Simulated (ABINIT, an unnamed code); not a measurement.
## Ho: heat capacity C_V against temperature, fitted and tested on a withheld row

System: Ho, 2 Ho in the cell, space group P6_3/mmc. Cell as run: a = 3.584, b = 3.584, c = 5.599 Å, angles 90.0, 90.0, 120.0°, 2 atoms.

Method: DFT PBE, scalar-relativistic, plane waves, PseudoDojo norm-conserving, 4f in core pseudopotentials (ABINIT 10.8.3). Settings shared by all rows: cutoff 21 Ha, 9×9×6 k-mesh, nonlocal form Legendre, Gaussian occupations, smearing width 0.01 Ha, 3×3×2 q-mesh, DOS mesh 14×14×8. The files freeze the 4f shell of Ho into the core, so its moment is left out. The base run prints -0.53 GPa, mostly the error of a finite basis; the relaxation, with a smoothed and higher cutoff, had brought the cell to rest. These are harmonic frequencies at zero temperature: anharmonic shifts and linewidths and thermal expansion are left out. Spin-orbit coupling is left out, which can matter for the heavy elements here. The 4f electrons are frozen in the core as for a trivalent ion, so their moments and any magnetic order are left out. Electron-phonon sums were run after this but are left out, since no second program bore their λ out within 30 %; a λ that a log prints is not taken as a result.

Harmonic thermodynamic functions per atom, summed over the density of states scaled to three modes an atom; melting is ignored.

Results; the value marked ? is withheld:

```csv
temperature (K),heat capacity C_V (J/mol-atom/K)
0,0.00
50,16.54
100,22.34
200,24.25
300,?
400,24.77
500,24.83
600,24.86
700,24.89
800,24.90
900,24.91
1000,24.92
```

Q: Fit the rows given and predict the heat capacity C_V at temperature = 300 K.

**Law.** At high temperature the harmonic heat capacity approaches 3R as C_V = 3R (1 − Θ²/20T² + b/T⁴), a parabola in 1/T², with Θ the second-moment Debye temperature. Only rows above 0.85 × 3R are used. In symbols, C_V = c0 + c1 w + c2 w², w = 10⁴/T², with heat capacity C_V in J/mol-atom/K.

**Fit.** Least squares on 9 rows gives c0 = 24.9449, c1 = -2.8392 and c2 = 0.2343.

```csv
temperature (K),w,computed,fit,computed − fit
100,1,22.34,22.340,0.000
200,0.25,24.25,24.250,0.000
400,0.0625,24.77,24.768,0.002
500,0.04,24.83,24.832,-0.002
600,0.027778,24.86,24.866,-0.006
700,0.020408,24.89,24.887,0.003
800,0.015625,24.90,24.901,-0.001
900,0.012346,24.91,24.910,0.000
1000,0.01,24.92,24.917,0.003
```

The intercept, 24.94, stands against 3R = 24.94 J/(mol K). From the linear term, Θ = √(−20 × 10⁴ c1 / c0) = 151 K.

**Prediction.** At temperature = 300 K, w = 0.11111, so the law predicts 24.632 J/mol-atom/K. The computed value is 24.63 J/mol-atom/K, within one unit of its last digit of the prediction. The row lies between fitted rows, so this is an interpolation. The miss is of the size of the rounding of the printed values.

Wall times in the study that this comes from, which may hold more runs than are used here (ABINIT, PBE, Ho, 2 atoms, k-mesh 9×9×6, cutoff 21 Ha), on shared hosts:

| run | q-mesh | hardware | wall time |
| --- | --- | --- | --- |
| single point | – | 8 MPI ranks of Arm Neoverse V2 | 8.9 s |
| phonons by linear response | 3×3×2 | 8 MPI ranks of Arm Neoverse V2 | 11 min |
| phonon density of states | 3×3×2 | 1 thread of Arm Neoverse V2 | 0.56 s |

Each time is that of one step. Some steps read the files of earlier runs, which need not all be listed here.

[Host names and launcher messages were left out of these logs when they were recorded.]

[Logs are printed without paths, hosts, clocks, repeated set-up lines and the standing remarks that a program may print on its own settings, such as how far it seeks lower states.]

[Hosts, paths, dates, database ids (printed as entryN), source tags and the programs' standing remarks are cut or masked in the printed files.]
